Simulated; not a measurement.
# The interstitial Cu_i (void) in CaO (Fm-3m) at charge 0, part 2 of 2

One charge state (0) of a interstitial in CaO (Fm-3m), run in a cell of 54 host atoms with 1 Cu put in.

Plane-wave PAW DFT, r2SCAN; relaxation and single points of a defect supercell.

So far: Set-up; Geometry, r2SCAN.

## (3) Single point on the relaxed structure

Level of this step: plane-wave PAW DFT, r2SCAN; single point of a neutral defect supercell on the structure relaxed with r2SCAN; PAW set soft_1.

Defect states can disperse in a cell of this size, so the energy is taken again at a 2×2×2 shifted mesh, on the relaxed structure. This run also reports how far each state near the gap is spread, and the spin density at the nuclei.

The sampling is now a 2×2×2 shifted mesh.

The input, q0_M1.point/input.yaml:

```yaml
crystal:
  checkpoint: "../q0_M1.relax.run"
  host: checkpoint
basis:
  ecutwfc: 500
  xc_grid: 2
hamiltonian:
  xc: r2scan
  pseudopotentials: { kind: paw, paw: { folder: soft_1 } }
kpoints:
  mp_grid: { grid: [2, 2, 2], shift: [0.5, 0.5, 0.5] }
magnetization:
  spin_polarized: true
  initial_magnetization: 1
  spin_locking: { lock_magnetization: hard }
scf:
  occupations: { method: fermi_dirac, width: 0.01 }
  max_iter: 80
output:
  forces: true
  eigenvalues: true
  charged_corrections:
    epsilon: 3.85
    static_epsilon: 16.67
    defect_position: [0.083333, 0.75, 0.75]
  eigenstates: { localisation: true }
  populations: true
  efg: {}
  band_densities: [{ bands: [v1, v1] }, { bands: [c1, c1] }]
  write_density: true
  write_potential: true
  volumetric_format: npy
checkpoint:
  read: "../q0_M1.relax.run"
  write: "../q0_M1.point.run"
  compress: false
  write_wavefunctions: false
  write_every: 100000
```

On the command line:

```sh
$ dft run input.yaml --threads 4 --pin off --max-ram 15073MiB --backend cpu --events-out ev --progress --plain --runs-dir out
```

Numbers of over 12 decimals in the logs are rounded to 6 here.

Log:

```text
[...]
crystal.checkpoint: the structure is that of <dir>, a `relax` run, at its step 6: its result, under r2scan at a charge of 0 e; 55 atoms read, 0 with a starting moment; crystal.structure_sha256 for this input is
[...]
Crystal: 55 atoms, lattice volume = 744.345 Å³
Basis set: ecut = 500 eV, 18883 PW (Γ), exchange–correlation on 150×150×150 points (8 copies of the dense FFT grid, shifted against one another)
Bands: 281, of which v1, the nominal top of the filled ones, is band 226 counted from 1 (225 counted from 0)
Symmetry: 1 space group operations
[...]
k-points: 4 of 8 (time reversal used)
[...]
Stability of the state it starts from, as read at its close in the collinear treatment: not read, because the mixer in use, unlike msr1, does not test its closes by its own steps (another_mixer); its run was given moments
Starting moments: Σ|m| = 1 μB on 55 of 55 sites; this step starts from the density that it was given
[...]
SCF iter  11: F=-71264.942371 eV  HF=-71264.942371 eV  |F-HF|=4.37e-11  |Δ(HF+E_count)|=   1.04e-8  Δρ=3.96e-7 (↑3.96e-7 ↓3.28e-7)  dr2=1.95e-9  dr2_τ=5.55e-11  dr2_m=3.05e-10  M=1.000 μB ∫|m|=1.106 μB  ethr=8.82e-12  ⟨swp⟩=6.4  Hψ=10193  notcnv=0
SCF 1 converged in 11 iterations: F = -71264.942371 eV  dr2 = 1.95e-9
[...]
this state was not tested for a lower state beside it, because the mixer in use, unlike msr1, does not test its closes by its own steps (another_mixer; see scf.mixing.algorithm and scf.lower_state_search)
SCF converged after 11 iterations
Magnetization: 1.0000 μB (226.0000 up, 225.0000 down)
Absolute magnetization: 1.1125 μB (∫|ρ↑−ρ↓|, with the PAW one-centre terms)
[...]
Per-site moments (μB) at R_I (Å): [(0.013145, 0.986025), (-0.000757064, 0.985682), (0.012462, 0.983279), [... 52 left out ...]
Free energy (F): -71264.942371 eV
[...]
Internal energy: -71264.942283 eV  (E = F + TS)
E sigma→0 (E₀):  -71264.942327 eV
Entropy (-TS):   -0.000088 eV (-0.002 meV/atom)
Fermi energy:    12.201791 (↑ 12.317607, ↓ 10.322597) eV
[...]
--- Forces (eV/Å), atoms counted from 1 ---
  atom   1  Ca     0.07071448    -0.02114321    -0.03256410
  atom   2  O     -0.01359365     0.01343689     0.01752830
  [... 2 atoms left out ...]
  atom   5  Ca     0.04417661    -0.04663696     0.03707372
  [... 6 atoms left out ...]
  atom  12  O      0.07350946    -0.10013366     0.06379958
  atom  13  Ca     0.03581175     0.02750476    -0.03207483
  [... 2 atoms left out ...]
  atom  16  O      0.07328025     0.07110113    -0.10839291
  atom  17  Ca     0.04433851     0.03652284     0.03296737
  atom  18  O     -0.05739036    -0.05877067    -0.05449189
  [... 14 atoms left out ...]
  atom  33  Ca    -0.02013081     0.01038966     0.02065810
  [... 1 atom left out ...]
  atom  35  Ca    -0.04428406     0.03358110     0.03598706
  [... 18 atoms left out ...]
  atom  54  O     -0.10552792     0.07577772     0.07112667
  atom  55  Cu    -0.02517196    -0.03631522    -0.02508437
  max |Σ_I F_I| component: 5.90e-2 eV/Å
--- PAW observables at the nuclei: V_zz in 10²¹ V/m², potentials from the cell's mean, atoms counted from 1 ---
  [... 8 lines on atoms farther from the defect left out ...]
  atom   5  Ca V_zz =    +1.398678   η = 0.0163   by run symmetry: allowed
            electrostatic potential = -2217.088441 V   contact ρ = 41614.564476 e/Å³   contact ρ_s (e/Å³): all electrons +0.015289, valence +0.042092
  [... 12 lines on atoms farther from the defect left out ...]
  atom  12  O  V_zz =    +3.929700   η = 0.0191   by run symmetry: allowed
[...]
atom  13  Ca V_zz =    +1.449014   η = 0.0073   by run symmetry: allowed
[...]
atom  16  O  V_zz =    +3.899917   η = 0.0199   by run symmetry: allowed
[...]
atom  17  Ca V_zz =    +1.600482   η = 0.0091   by run symmetry: allowed
[...]
atom  18  O  V_zz =    +3.784445   η = 0.0032   by run symmetry: allowed
[...]
atom  33  Ca V_zz =    +0.071557   η = 0.8967   by run symmetry: allowed
[...]
atom  35  Ca V_zz =    +1.428888   η = 0.0175   by run symmetry: allowed
[...]
atom  54  O  V_zz =    +3.916917   η = 0.0183   by run symmetry: allowed
[...]
atom  55  Cu V_zz =    +0.501907   η = 0.4819   by run symmetry: allowed
[...]
--- Band table (eV; the first three rows and the last of 8) ---
[...]
[... further k-points left out ...]
--- Löwdin populations: 55 sites ---
  site symbol       q [e]    m [muB]
     0     Ca      8.3334     0.0011
     1      O      7.3645    -0.0017
  [... 2 atoms left out ...]
     4     Ca      8.3266     0.0012
  [... 6 atoms left out ...]
    11      O      7.3136     0.0025
    12     Ca      8.3263     0.0012
  [... 2 atoms left out ...]
    15      O      7.3141     0.0025
    16     Ca      8.3263     0.0015
    17      O      7.3168     0.0021
  [... 14 atoms left out ...]
    32     Ca      8.3327     0.0011
  [... 1 atom left out ...]
    34     Ca      8.3264     0.0012
  [... 18 atoms left out ...]
    53      O      7.3138     0.0025
    54     Cu     18.3530     0.0411
  spilling = 0.019951 (of n_electrons = 451.000000)
--- Band densities, each state counted as filled ---
  window                                       electrons  max residual (eV)  cut levels
  bands: [v1, v1]                    1.000000 + 1.000000             1.4e-4           0
  bands: [c1, c1]                    1.000000 + 1.000000             1.8e-4           2
```

Run time: 3.6 min. Hardware: 4 threads of Intel Xeon Platinum 8259CL at 2.50GHz (Skylake/Cascade Lake), shared host; peak memory 5.7 GiB; 13 min of CPU time.

Reading the cycles: dr2 is the Hartree energy of the density residual (eV), the measure of convergence; HF is the Harris–Foulkes estimate of the energy, which meets the free energy F at convergence.

Under r2SCAN at a 2×2×2 shifted mesh the largest force component on this structure is 0.11 eV/Å, so it isn't at rest in these settings.

From eigenstates.tsv, first k-point; energies on the run's zero. The participation number counts the atoms that a state is spread over, of 55; bands count from 0.

| spin | band | energy (eV) | occupation | participation | largest share on | share |
| --- | --- | --- | --- | --- | --- | --- |
| down | 219 | 7.492 | 1.00 | 21.0 | O46 | 0.09 |
| down | 220 | 8.071 | 1.00 | 2.2 | Cu55 | 0.66 |
| down | 221 | 8.072 | 1.00 | 2.2 | Cu55 | 0.66 |
| down | 222 | 8.464 | 1.00 | 2.5 | Cu55 | 0.61 |
| down | 223 | 8.500 | 1.00 | 2.6 | Cu55 | 0.60 |
| down | 224 | 8.501 | 1.00 | 2.6 | Cu55 | 0.60 |
| down | 225 | 12.325 | 0.00 | 44.6 | Cu55 | 0.05 |
| down | 226 | 12.426 | 0.00 | 45.4 | Ca51 | 0.04 |
| down | 227 | 12.427 | 0.00 | 45.5 | Ca47 | 0.04 |
| down | 228 | 12.818 | 0.00 | 43.8 | Cu55 | 0.05 |
| down | 229 | 12.883 | 0.00 | 44.8 | Ca13 | 0.03 |
| up | 220 | 8.059 | 1.00 | 2.2 | Cu55 | 0.66 |
| up | 221 | 8.060 | 1.00 | 2.2 | Cu55 | 0.66 |
| up | 222 | 8.447 | 1.00 | 2.5 | Cu55 | 0.61 |
| up | 223 | 8.486 | 1.00 | 2.6 | Cu55 | 0.59 |
| up | 224 | 8.487 | 1.00 | 2.6 | Cu55 | 0.59 |
| up | 225 | 12.257 | 1.00 | 43.9 | Cu55 | 0.05 |
| up | 226 | 12.384 | 0.00 | 45.3 | Ca51 | 0.04 |
| up | 227 | 12.385 | 0.00 | 45.3 | Ca47 | 0.04 |
| up | 228 | 12.752 | 0.00 | 43.5 | Cu55 | 0.05 |
| up | 229 | 12.844 | 0.00 | 44.7 | Ca13 | 0.03 |
| up | 230 | 12.844 | 0.00 | 44.7 | Ca5 | 0.03 |

Valence electrons by atom (Löwdin), nearest atoms first, with the excess over far atoms of the same element, which can also hold differences between inequivalent host sites (the log counts sites from 0):

| atom | distance from the centre (Å) | electrons | excess |
| --- | --- | --- | --- |
| Cu55 | 0.02 | 18.353 | - |
| O18 | 2.07 | 7.317 | -0.049 |
| O16 | 2.07 | 7.314 | -0.052 |
| O12 | 2.08 | 7.314 | -0.052 |
| O54 | 2.08 | 7.314 | -0.052 |
| Ca35 | 2.35 | 8.326 | -0.007 |
| Ca5 | 2.36 | 8.327 | -0.007 |
| Ca13 | 2.37 | 8.326 | -0.007 |

The atoms' spheres hold 0.36 of the 1 μB, none over 0.02 μB.

Contact couplings A = (2/3) μ0 ge μB gN μN ρs / (2S h), for each element's most abundant magnetic isotope:

| atom | isotope | distance from the centre (Å) | contact spin density (e/Å³) | A (MHz) |
| --- | --- | --- | --- | --- |
| Cu55 | 63Cu | 0.02 | 3.13 | 550.9 |
| O12 | 17O | 2.08 | 0.0673 | -6.0 |
| O54 | 17O | 2.08 | 0.0670 | -6.0 |
| O16 | 17O | 2.07 | 0.0665 | -6.0 |
| O18 | 17O | 2.07 | 0.0502 | -4.5 |
| Ca15 | 43Ca | 5.22 | -0.0312 | 1.4 |
| Ca11 | 43Ca | 5.22 | -0.0312 | 1.4 |
| Ca53 | 43Ca | 5.22 | -0.0312 | 1.4 |
| Ca19 | 43Ca | 6.22 | -0.0310 | 1.4 |
| Ca9 | 43Ca | 5.22 | -0.0292 | 1.3 |

Spin density in the ac plane at fractional y = 0.750, through the centre, with atoms of Cu within 0.45 Å of it.

Ten even steps from '0' (-1.92 × 1e-3 e/Å³) to '9' (7.27 × 1e-3 e/Å³), each cell a mean:
```
32222223784322223477422222234
63222222354222222235322222235
98422222233322212233322222136
88642222223332211233332222125
31123222223333322233433222124
30303532223344432234444322235
94102874223444454234444333237
99514897434444455545543334436
56644555445433333456433333564
32222222235422222235322222256
42222222223322222224422222224
43322222223332211223332211223
34332222223333222223333222223
44433222223333322223333332223
44443332333333333223333333223
55444344554333334555433334455
43333333674323333477322223346
53222222354222222235322222224
54322122233322212234432211224
45432212233322212233433221223
44443222233333222223333322223
44443322233333322223333332223
44433332233333333223333333444
43333334554333334554333333455
```
Columns run along a (10.2 Å), rows up along c (10.2 Å). Atoms in or near the plane, at fractional coordinates: Cu at (0.08, 0.75).

Electrostatic potential energy in the ac plane at fractional y = 0.750, through the centre, with atoms of Cu within 0.45 Å of it. With pseudopotentials it is smooth inside the atoms' cores, unlike the true potential.

Values in eV, 13 rows by 16 columns, each cell a mean:
```
  1  10  12   8  -6 -12   4  12  11   0 -13  -1  10  12   8  -1
  3   7   8   6   9   5   7  10   5  10   6   5  10   7   9   8
-16 -15   0   9  12  11  11  12  10  11  12  11  11  11  10   7
 -7 -17 -15   5   6   7  10  11   8   2   4   9  11   9   6   6
  3   2   0   7   1  -8   3  11   9  -4 -14   1  10   9   0  -7
  2  10   9   9   9   0   2   9   8   8   0   2  10   8   7   0
  9  11  11   8  12  11   9  11   7  10  11  10  11   9   9  11
 10  11  11   8   7   9  11  11   9   7   8  11  11  10   7   7
 -1  10  11   5 -10  -6   8  11   8  -5 -10   5  11  10   0 -12
 -5   8  11  10   0  -8   4  11  10   5  -7   0  10  10   8  -4
  8  10   9   5  11   9   9  11   5  10  10   8  10   7   8  10
 10  11  11  10  10  11  11  11  11  10  11  11  11  10   7   8
  4  10  10   5  -5   0   9  11   7  -3  -3   8  11   9   0  -6
```
Columns run along a (10.2 Å; values clipped at the 3rd and 97th percentile), rows up along c (10.2 Å). Atoms in or near the plane, at fractional coordinates: Cu at (0.08, 0.75).

Valence density in the ac plane at fractional y = 0.750, through the centre, with atoms of Cu within 0.45 Å of it. It is the smooth field of the valence electrons, not physical close to the nuclei.

Ten steps, logarithmic in the rise over the least value, from '0' (0 e/Å³) to '9' (51 e/Å³), each cell a mean:
```
10000001232100000232100000012
10001100122101110112100111000
00011211000001221000000122100
12111221000000122100000122111
36641111000000011100000011111
38983100000000000000000000001
15885100000000000110000000000
01343100111000001221000000111
10011100122100000232100000122
10011110012111110112100111112
00001211000101221000000122101
00001221000000122100000122110
00000111000000011100000011110
00000000000000000000000000000
00000001100000000110000000110
10000001221000001221000000122
21000001232000000232100000123
21001110122101110112100111012
00011211000001221000000122100
00001221000000122100000122110
00000111000000011100000011110
00000000000000000000000000100
00000001100000000110000000111
10000001221000001221000000122
```
Columns run along a (10.2 Å), rows up along c (10.2 Å). Atoms in or near the plane, at fractional coordinates: Cu at (0.08, 0.75).

From the caveats of place-levels on the r2SCAN run of this state at a 2×2×2 shifted mesh, each cut to its opening words:

- charge 0 (1 μB): a band-filling correction moves a carrier to the host's band edge, which changes its energy by -0.033 eV
- charge 0 (1 μB): its alignment with the host at atomic sites is doubtful: the mean over the far sites moves by -0.0770 eV from their farther parts to their nearer, more than [...]
- charge 0 (1 μB): its displacements don't fall off away from the defect: farther atoms stand 0.012 Å off the host's places
- charge 0 (1 μB): its moments are held at its close (magnetization.spin_locking), by a field of 0.055 eV a Bohr magneton, and its energy and levels are of the state that this [...]
- charge 0 (1 μB): flagged: stability check not made

## (4) Outcome

* charge: 0
* total moment: 1.00 μB, locked in the input
* energy gained in the first finished relaxation of this state as set up: 3.43 eV, from the start as set up
* largest displacement from the places given at the start: 0.30 Å
* neighbours of Cu55: O 2.07, O 2.07, O 2.08, O 2.08, Ca 2.36, Ca 2.36, Ca 2.36, Ca 2.37 Å
* states at the filling edge: highest filled above lowest empty

What this shows: At charge 0 the cell relaxes by 3.43 eV from its start (a figure that depends in part on that start) in its first finished relaxation; after the last one (r2SCAN) atoms stand up to 0.30 Å from the places given at the start. place-levels (r2SCAN) holds charge 0 at 1 μB, and puts (+1/0) at 4.25 eV (with band filling) above the valence top, with a gap of 4.20 eV. The energy fell by 3.434 eV from the randomly displaced start; against the sites as typed, Ca17 ends farthest off, by 0.30 Å, once the mean shift is taken out. Under r2SCAN at a 2×2×2 shifted mesh, the highest filled level lies above the lowest empty one, over k-points or spin channels, under a smearing of 0.01 eV. Under r2SCAN at a 2×2×2 shifted mesh, the place-levels run that reads this state adds a band-filling term of -0.03 eV, which it does where it finds carriers beyond a band edge of the host. Under r2SCAN the spin or a carrier reads as spread out; as far as it is, those hyperfine couplings shrink as the cell grows and aren't those of a centre alone. Limits: r2SCAN makes the gap too small and tends to spread out bound carriers; force components of up to 0.11 eV/Å remain in a run at the final settings.

[Logs are printed without paths, hosts, clocks, repeated set-up lines and the standing remarks that a program may print on its own settings, such as how far it seeks lower states.]

[Hosts, paths, dates, database ids (printed as entryN), source tags and the programs' standing remarks are cut or masked in the printed files.]

[A defect's name tells the site on which it was built; relaxed atoms can leave that site.]

[For some hosts the program warned that the k-mesh of the response run may be too coarse for force constants and the static dielectric constant; such warnings are not shown here.]
